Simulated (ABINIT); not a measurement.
# Beyond one shot: GaN (P6_3mc), part 3 of 3

Aim: iterate the self-energy on GaN (P6_3mc) and follow the gap from cycle to cycle.

ABINIT 10.8.3; PBE and many-body steps on it, plane waves. Known limits of the many-body steps: not at the basis limit; no spin-orbit coupling; coarse k mesh.

So far. Step 11 (QSGW, cycle 3): Against the cycle before, the gap moves by +0.108 eV.

The database entry behind the starting cell differs from later determinations by our own check (about 0.3 % short, ideal inner coordinate), so it need not match the best structure at ambient conditions.

## (14) QSGW, cycle 4

This step: QSGW on PBE, plane waves, norm-conserving pseudopotentials.

run.abi reads:

```
acell 3*1.0 Angstrom
rprim 
  3.179999999980 0.000000000005 0.000000000000
  -1.589999999994 2.753960784015 0.000000000000
  0.000000000000 0.000000000000 5.166000000000
ntypat 2
znucl 31 7
natom 4
typat 1 1 2 2
xred 
  0.333333333333 0.666666666667 0.000000000000
  0.666666666667 0.333333333333 0.500000000000
  0.333333333333 0.666666666667 0.375000000000
  0.666666666667 0.333333333333 0.875000000000
pp_dirpath "pseudos"
pseudos "Ga.upf, N.upf"
ecut 45
ngkpt 3 3 2
nshiftk 1
shiftk 0 0 0
kptopt 1
chksymbreak 0
istwfk *1
occopt 1
irdwfk 1
optdriver 4
nband 60
gwcalctyp 28
ecutsigx 45
symsigma 0
nkptgw 6
kptgw 
  0.0000000000 0.0000000000 0.0000000000
  0.3333333333 0.0000000000 0.0000000000
  0.3333333333 0.3333333333 0.0000000000
  0.0000000000 0.0000000000 0.5000000000
  0.3333333333 0.0000000000 0.5000000000
  0.3333333333 0.3333333333 0.5000000000
bdgw 
  21 34
  21 34
  21 34
  21 34
  21 34
  21 34
ecuteps 4
irdscr 1
ppmodel 1
irdqps 1
rhoqpmix 0.3
indata_prefix "in"
outdata_prefix "out"
tmpdata_prefix "tmp"
```

Run with:

```
> OMP_NUM_THREADS=1 mpirun -n 8 abinit run.abi > log
```

Numbers of over 12 decimals in the logs are rounded to 6 here.

The log of the run:

```text
.Version 10.8.3 of ABINIT. v10.8.2 released Aug 2026.

 Symmetries : space group P6_3 m c (#186); Bravais hP (primitive hexag.)
[... echo of the input left out ...]
== DATASET  1 ==================================================================
-   mpi_nproc: 8, omp_nthreads: 1 (-1 if OMP is not activated)

--- !DatasetInfo
iteration_state: {dtset: 1, }
dimensions: {natom: 4, nkpt: 6, mband: 60, nsppol: 1, nspinor: 1, nspden: 1, mpw: 4419, }
cutoff_energies: {ecut:  45.0, pawecutdg:  -1.0, }
[...]
.  kptgw no:  4; Maximum DeltaE = (   0.016  -0.000) for band index:  5
.  kptgw no:  5; Maximum DeltaE = (   0.024  -0.001) for band index:  6
.  kptgw no:  6; Maximum DeltaE = (   0.024  -0.000) for band index:  6

== END DATASET(S) ==============================================================
================================================================================

 -outvars: echo values of variables after computation  --------
           etotal      0.0000000000E+00
            nband          60
             nkpt           6
          spgroup         186
 [... the other variables as echoed above ...]

 Calculation completed.
```

Wall time 20 s (8 MPI ranks of AMD EPYC 7B13 (Zen 3), shared host); peak memory 1.9 GiB.

Numbers from this step:

```
quasiparticle gap on the mesh                         : 3.163 eV
gap of the density functional on the mesh             : 1.995 eV
k of the valence top                                  : 0, 0, 0
k of the conduction bottom                            : 0, 0, 0
least direct quasiparticle gap on the computed points : 3.163 eV
```

Against the cycle before, the gap moves by +0.071 eV.

## (15) Screening, 3×3×2 mesh, 60 bands, screening to 108.8 eV

This step: RPA screening on PBE, plane waves, norm-conserving pseudopotentials.

run.abi reads:

```
acell 3*1.0 Angstrom
rprim 
  3.179999999980 0.000000000005 0.000000000000
  -1.589999999994 2.753960784015 0.000000000000
  0.000000000000 0.000000000000 5.166000000000
ntypat 2
znucl 31 7
natom 4
typat 1 1 2 2
xred 
  0.333333333333 0.666666666667 0.000000000000
  0.666666666667 0.333333333333 0.500000000000
  0.333333333333 0.666666666667 0.375000000000
  0.666666666667 0.333333333333 0.875000000000
pp_dirpath "pseudos"
pseudos "Ga.upf, N.upf"
ecut 45
ngkpt 3 3 2
nshiftk 1
shiftk 0 0 0
kptopt 1
chksymbreak 0
istwfk *1
occopt 1
irdwfk 1
optdriver 3
nband 60
ecuteps 4
inclvkb 2
awtr 1
symchi 1
gwcalctyp 28
mbpt_sciss 1.447 eV
nqptdm 1
qptdm 
  0 0 0
indata_prefix "in"
outdata_prefix "out"
tmpdata_prefix "tmp"
```

The log of the run:

```text
.Version 10.8.3 of ABINIT. v10.8.2 released Aug 2026.

 Symmetries : space group P6_3 m c (#186); Bravais hP (primitive hexag.)
[... echo of the input left out ...]
== DATASET  1 ==================================================================
-   mpi_nproc: 8, omp_nthreads: 1 (-1 if OMP is not activated)

--- !DatasetInfo
iteration_state: {dtset: 1, }
dimensions: {natom: 4, nkpt: 6, mband: 60, nsppol: 1, nspinor: 1, nspden: 1, mpw: 4419, }
cutoff_energies: {ecut:  45.0, pawecutdg:  -1.0, }
[...]
[... chi0 elements left out ...]
 For q-point:  0.000010 0.000020 0.000030
  dielectric constant =   7.2512
  dielectric constant without local fields =   7.6621

  Average fulfillment of the sum rule on Im[epsilon] for q-point    1 :     24.71  [%]
[... wings left out ...]
== END DATASET(S) ==============================================================
================================================================================

 -outvars: echo values of variables after computation  --------
           etotal      0.0000000000E+00
            nband          60
             nkpt           6
          spgroup         186
 [... the other variables as echoed above ...]

 Calculation completed.
```

The job ended after 4.3 s (8 MPI ranks; peak memory 0.97 GiB).

Numbers from this step:

```
ε∞ with local fields, on this mesh, along the program's q direction : 7.251
the same without local fields                                       : 7.662
plasma frequency                                                    : 39.81 eV
plane waves in the screening matrix                                 : 111
```

This screening uses the functional's bands under a rigid shift, the mean opening of the cycle before.

## (16) Screening, 3×3×2 mesh, 60 bands, screening to 108.8 eV

This step: RPA screening on PBE from quasiparticle energies and orbitals, plane waves, norm-conserving pseudopotentials.

Edit run.abi of step 15 so:

```diff
@@ -31,7 +31,11 @@
 symchi 1
+irdqps 1
 gwcalctyp 28
-mbpt_sciss 1.447 eV
-nqptdm 1
+nqptdm 5
 qptdm 
-  0 0 0
+  0.3333333333 0.0000000000 0.0000000000
+  0.3333333333 0.3333333333 0.0000000000
+  0.0000000000 0.0000000000 0.5000000000
+  0.3333333333 0.0000000000 0.5000000000
+  0.3333333333 0.3333333333 0.5000000000
 indata_prefix "in"
```

mrgscr.stdin reads:

```
2
merged
q0_SCR
out_SCR
1
```

Run with:

```
> OMP_NUM_THREADS=1 mpirun -n 8 abinit run.abi > log; mrgscr < mrgscr.stdin
```

The log of the run:

```text
.Version 10.8.3 of ABINIT. v10.8.2 released Aug 2026.

 Symmetries : space group P6_3 m c (#186); Bravais hP (primitive hexag.)
[... echo of the input left out ...]
== DATASET  1 ==================================================================
-   mpi_nproc: 8, omp_nthreads: 1 (-1 if OMP is not activated)

--- !DatasetInfo
iteration_state: {dtset: 1, }
dimensions: {natom: 4, nkpt: 6, mband: 60, nsppol: 1, nspinor: 1, nspden: 1, mpw: 4419, }
cutoff_energies: {ecut:  45.0, pawecutdg:  -1.0, }
[...]
q-point number  1        q = ( 0.333333, 0.000000, 0.000000) [r.l.u.]
--------------------------------------------------------------------------------
[... chi0 elements left out ...]
  Average fulfillment of the sum rule on Im[epsilon] for q-point    2 :     29.29  [%]

--------------------------------------------------------------------------------
  q-point number  2        q = ( 0.333333, 0.333333, 0.000000) [r.l.u.]
--------------------------------------------------------------------------------
[... chi0 elements left out ...]
  Average fulfillment of the sum rule on Im[epsilon] for q-point    3 :     27.07  [%]

 [... 3 further q-points ...]
```

Elapsed: 4.9 s, on 8 MPI ranks; peak memory 0.97 GiB; 37 s of CPU time.

This step gave:

```yaml
plasma_frequency: 39.81 eV
plane_waves_in_the_screening_matrix: 111
```

This screening reads the quasiparticle levels of the cycle before.

## (17) QSGW, cycle 5

This step: QSGW on PBE, plane waves, norm-conserving pseudopotentials.

Edit run.abi of step 16 so:

```diff
@@ -25,12 +25,10 @@
 irdwfk 1
-optdriver 3
+optdriver 4
 nband 60
-ecuteps 4
-inclvkb 2
-awtr 1
-symchi 1
-irdqps 1
 gwcalctyp 28
-nqptdm 5
-qptdm 
+ecutsigx 45
+symsigma 0
+nkptgw 6
+kptgw 
+  0.0000000000 0.0000000000 0.0000000000
   0.3333333333 0.0000000000 0.0000000000
@@ -40,2 +38,14 @@
   0.3333333333 0.3333333333 0.5000000000
+bdgw 
+  21 34
+  21 34
+  21 34
+  21 34
+  21 34
+  21 34
+ecuteps 4
+irdscr 1
+ppmodel 1
+irdqps 1
+rhoqpmix 0.3
 indata_prefix "in"
```

Run with:

```
> OMP_NUM_THREADS=1 mpirun -n 8 abinit run.abi > log
```

The log of the run:

```text
.Version 10.8.3 of ABINIT. v10.8.2 released Aug 2026.

 Symmetries : space group P6_3 m c (#186); Bravais hP (primitive hexag.)
[... echo of the input left out ...]
== DATASET  1 ==================================================================
-   mpi_nproc: 8, omp_nthreads: 1 (-1 if OMP is not activated)

--- !DatasetInfo
iteration_state: {dtset: 1, }
dimensions: {natom: 4, nkpt: 6, mband: 60, nsppol: 1, nspinor: 1, nspden: 1, mpw: 4419, }
cutoff_energies: {ecut:  45.0, pawecutdg:  -1.0, }
[...]
.  kptgw no:  4; Maximum DeltaE = (   0.010   0.000) for band index:  3
.  kptgw no:  5; Maximum DeltaE = (   0.010  -0.002) for band index:  6
.  kptgw no:  6; Maximum DeltaE = (   0.013  -0.001) for band index:  5

== END DATASET(S) ==============================================================
================================================================================

 -outvars: echo values of variables after computation  --------
           etotal      0.0000000000E+00
            nband          60
             nkpt           6
          spgroup         186
 [... the other variables as echoed above ...]

 Calculation completed.
```

Wall time 20 s (8 MPI ranks); peak memory 1.9 GiB.

Numbers from this step:

```yaml
quasiparticle_gap_on_the_mesh: 3.192 eV
gap_of_the_density_functional_on_the_mesh: 1.995 eV
k_of_the_valence_top: 0, 0, 0
k_of_the_conduction_bottom: 0, 0, 0
least_direct_quasiparticle_gap_on_the_computed_points: 3.192 eV
```

Against the cycle before, the gap moves by +0.029 eV.

## (18) Screening, 3×3×2 mesh, 60 bands, screening to 108.8 eV

This step: RPA screening on PBE, plane waves, norm-conserving pseudopotentials.

run.abi reads:

```
acell 3*1.0 Angstrom
rprim 
  3.179999999980 0.000000000005 0.000000000000
  -1.589999999994 2.753960784015 0.000000000000
  0.000000000000 0.000000000000 5.166000000000
ntypat 2
znucl 31 7
natom 4
typat 1 1 2 2
xred 
  0.333333333333 0.666666666667 0.000000000000
  0.666666666667 0.333333333333 0.500000000000
  0.333333333333 0.666666666667 0.375000000000
  0.666666666667 0.333333333333 0.875000000000
pp_dirpath "pseudos"
pseudos "Ga.upf, N.upf"
ecut 45
ngkpt 3 3 2
nshiftk 1
shiftk 0 0 0
kptopt 1
chksymbreak 0
istwfk *1
occopt 1
irdwfk 1
optdriver 3
nband 60
ecuteps 4
inclvkb 2
awtr 1
symchi 1
gwcalctyp 28
mbpt_sciss 1.476 eV
nqptdm 1
qptdm 
  0 0 0
indata_prefix "in"
outdata_prefix "out"
tmpdata_prefix "tmp"
```

The log of the run:

```text
.Version 10.8.3 of ABINIT. v10.8.2 released Aug 2026.

 Symmetries : space group P6_3 m c (#186); Bravais hP (primitive hexag.)
[... echo of the input left out ...]
== DATASET  1 ==================================================================
-   mpi_nproc: 8, omp_nthreads: 1 (-1 if OMP is not activated)

--- !DatasetInfo
iteration_state: {dtset: 1, }
dimensions: {natom: 4, nkpt: 6, mband: 60, nsppol: 1, nspinor: 1, nspden: 1, mpw: 4419, }
cutoff_energies: {ecut:  45.0, pawecutdg:  -1.0, }
[...]
[... chi0 elements left out ...]
 For q-point:  0.000010 0.000020 0.000030
  dielectric constant =   7.2216
  dielectric constant without local fields =   7.6295

  Average fulfillment of the sum rule on Im[epsilon] for q-point    1 :     24.73  [%]
[... wings left out ...]
== END DATASET(S) ==============================================================
================================================================================

 -outvars: echo values of variables after computation  --------
           etotal      0.0000000000E+00
            nband          60
             nkpt           6
          spgroup         186
 [... the other variables as echoed above ...]

 Calculation completed.
```

The job ended after 4.4 s (8 MPI ranks; peak memory 0.91 GiB; 34 s of CPU time).

This step gave:

```
ε∞ with local fields, on this mesh, along the program's q direction : 7.222
the same without local fields                                       : 7.630
plasma frequency                                                    : 39.81 eV
plane waves in the screening matrix                                 : 111
```

This screening uses the functional's bands under a rigid shift, the mean opening of the cycle before.

## (19) Screening, 3×3×2 mesh, 60 bands, screening to 108.8 eV

This step: RPA screening on PBE from quasiparticle energies and orbitals, plane waves, norm-conserving pseudopotentials.

Edit run.abi of step 18 so:

```diff
@@ -31,7 +31,11 @@
 symchi 1
+irdqps 1
 gwcalctyp 28
-mbpt_sciss 1.476 eV
-nqptdm 1
+nqptdm 5
 qptdm 
-  0 0 0
+  0.3333333333 0.0000000000 0.0000000000
+  0.3333333333 0.3333333333 0.0000000000
+  0.0000000000 0.0000000000 0.5000000000
+  0.3333333333 0.0000000000 0.5000000000
+  0.3333333333 0.3333333333 0.5000000000
 indata_prefix "in"
```

mrgscr.stdin is that of step 16.

Run with:

```
> OMP_NUM_THREADS=1 mpirun -n 8 abinit run.abi > log; mrgscr < mrgscr.stdin
```

The log of the run:

```text
.Version 10.8.3 of ABINIT. v10.8.2 released Aug 2026.

 Symmetries : space group P6_3 m c (#186); Bravais hP (primitive hexag.)
[... echo of the input left out ...]
== DATASET  1 ==================================================================
-   mpi_nproc: 8, omp_nthreads: 1 (-1 if OMP is not activated)

--- !DatasetInfo
iteration_state: {dtset: 1, }
dimensions: {natom: 4, nkpt: 6, mband: 60, nsppol: 1, nspinor: 1, nspden: 1, mpw: 4419, }
cutoff_energies: {ecut:  45.0, pawecutdg:  -1.0, }
[...]
q-point number  1        q = ( 0.333333, 0.000000, 0.000000) [r.l.u.]
--------------------------------------------------------------------------------
[... chi0 elements left out ...]
  Average fulfillment of the sum rule on Im[epsilon] for q-point    2 :     29.30  [%]

--------------------------------------------------------------------------------
  q-point number  2        q = ( 0.333333, 0.333333, 0.000000) [r.l.u.]
--------------------------------------------------------------------------------
[... chi0 elements left out ...]
  Average fulfillment of the sum rule on Im[epsilon] for q-point    3 :     27.07  [%]

 [... 3 further q-points ...]
```

The job ended after 4.8 s (8 MPI ranks; peak memory 0.97 GiB).

Numbers from this step:

* plasma frequency: 39.81 eV
* plane waves in the screening matrix: 111

This screening reads the quasiparticle levels of the cycle before.

## (20) QSGW, cycle 6

This step: QSGW on PBE, plane waves, norm-conserving pseudopotentials.

Edit run.abi of step 19 so:

```diff
@@ -25,12 +25,10 @@
 irdwfk 1
-optdriver 3
+optdriver 4
 nband 60
-ecuteps 4
-inclvkb 2
-awtr 1
-symchi 1
-irdqps 1
 gwcalctyp 28
-nqptdm 5
-qptdm 
+ecutsigx 45
+symsigma 0
+nkptgw 6
+kptgw 
+  0.0000000000 0.0000000000 0.0000000000
   0.3333333333 0.0000000000 0.0000000000
@@ -40,2 +38,14 @@
   0.3333333333 0.3333333333 0.5000000000
+bdgw 
+  21 34
+  21 34
+  21 34
+  21 34
+  21 34
+  21 34
+ecuteps 4
+irdscr 1
+ppmodel 1
+irdqps 1
+rhoqpmix 0.3
 indata_prefix "in"
```

Run with:

```
> OMP_NUM_THREADS=1 mpirun -n 8 abinit run.abi > log
```

The log of the run:

```text
.Version 10.8.3 of ABINIT. v10.8.2 released Aug 2026.

 Symmetries : space group P6_3 m c (#186); Bravais hP (primitive hexag.)
[... echo of the input left out ...]
== DATASET  1 ==================================================================
-   mpi_nproc: 8, omp_nthreads: 1 (-1 if OMP is not activated)

--- !DatasetInfo
iteration_state: {dtset: 1, }
dimensions: {natom: 4, nkpt: 6, mband: 60, nsppol: 1, nspinor: 1, nspden: 1, mpw: 4419, }
cutoff_energies: {ecut:  45.0, pawecutdg:  -1.0, }
[...]
.  kptgw no:  4; Maximum DeltaE = (  -0.002   0.000) for band index:  7
.  kptgw no:  5; Maximum DeltaE = (  -0.002   0.000) for band index: 11
.  kptgw no:  6; Maximum DeltaE = (   0.005  -0.000) for band index: 13

== END DATASET(S) ==============================================================
================================================================================

 -outvars: echo values of variables after computation  --------
           etotal      0.0000000000E+00
            nband          60
             nkpt           6
          spgroup         186
 [... the other variables as echoed above ...]

 Calculation completed.
```

Wall time 19 s (8 MPI ranks); peak memory 1.9 GiB.

Numbers from this step:

- quasiparticle gap on the mesh: 3.199 eV
- gap of the density functional on the mesh: 1.995 eV
- k of the valence top: 0, 0, 0
- k of the conduction bottom: 0, 0, 0
- least direct quasiparticle gap on the computed points: 3.199 eV

Against the cycle before, the gap moves by +0.007 eV.

## (21) The runs together

Times are wall times on 8 MPI ranks of AMD EPYC 7B13 (Zen 3), shared host, good to a factor of about two. A run's time includes the screening step that it read.

| run | mesh | bands | screening cutoff (eV) | DFT gap (eV) | gap on the mesh (eV) | direct (eV) | ε∞ used | time |
| --- | --- | --- | --- | --- | --- | --- | --- | --- |
| G0W0 | 3×3×2 | 60 | 108.8 | 1.995 | 2.719 | 2.719 | 9.46 | 11 s |
| QSGW, cycle 1 | 3×3×2 | 60 | 108.8 | 1.995 | 2.865 | 2.865 | 9.46 | 27 s |
| QSGW, cycle 2 | 3×3×2 | 60 | 108.8 | 1.995 | 2.984 | 2.984 | 7.61 | 29 s |
| QSGW, cycle 3 | 3×3×2 | 60 | 108.8 | 1.995 | 3.092 | 3.092 | 7.45 | 29 s |
| QSGW, cycle 4 | 3×3×2 | 60 | 108.8 | 1.995 | 3.163 | 3.163 | 7.33 | 29 s |
| QSGW, cycle 5 | 3×3×2 | 60 | 108.8 | 1.995 | 3.192 | 3.192 | 7.25 | 29 s |
| QSGW, cycle 6 | 3×3×2 | 60 | 108.8 | 1.995 | 3.199 | 3.199 | 7.22 | 29 s |

## (22) What came out

* G0W0: 2.719 eV
* QSGW, cycle 1: 2.865 eV
* QSGW, cycle 2: 2.984 eV
* QSGW, cycle 3: 3.092 eV
* QSGW, cycle 4: 3.163 eV
* QSGW, cycle 5: 3.192 eV
* QSGW, cycle 6: 3.199 eV
* known limits: not at the basis limit; no spin-orbit coupling; coarse k mesh

What this shows: Only the bands that the input lists are updated; the others, empty or deep, keep the functional's energies or take a rigid shift. QSGW ends at 3.20 eV, +0.48 eV from G0W0, after 6 cycles that took 2.7 min beside the first screening; the last moved the gap by 0.007 eV. Bands and cutoff are finite, so the gap is not at the basis limit. The miss can reach some tenths of an eV and take either sign; the mesh is an error of its own. The 3×3×2 mesh is coarse for this cell, which bears on the long-range parts of exchange and screening. In the updated screening the q = 0 part is built from Kohn-Sham bands under a rigid shift, the other q from the quasiparticle levels. The many-body steps are scalar-relativistic: spin-orbit coupling is not in them.

[Paths, hosts, dates, memory and timing lines, banners, echoed tables and standing remarks are left out of the program output.]

[Logs are printed without paths, hosts, clocks, repeated set-up lines and the standing remarks that a program may print on its own settings, such as how far it seeks lower states.]

[Runs of the session that timed out or met a known fault of the program may be left out.]

[Hosts, paths, dates, database ids (printed as entryN), source tags and the programs' standing remarks are cut or masked in the printed files.]

[G0W0 gaps are taken among the corrected bands and points alone; a level outside them can change the order at an edge.]

[Where the unnamed code stands beside ABINIT at settings called matched, ABINIT's density can come from a denser mesh and the files from another edition; pairs whose starting gaps differed by over 0.03 eV were left out, so agreement reads better than it is.]
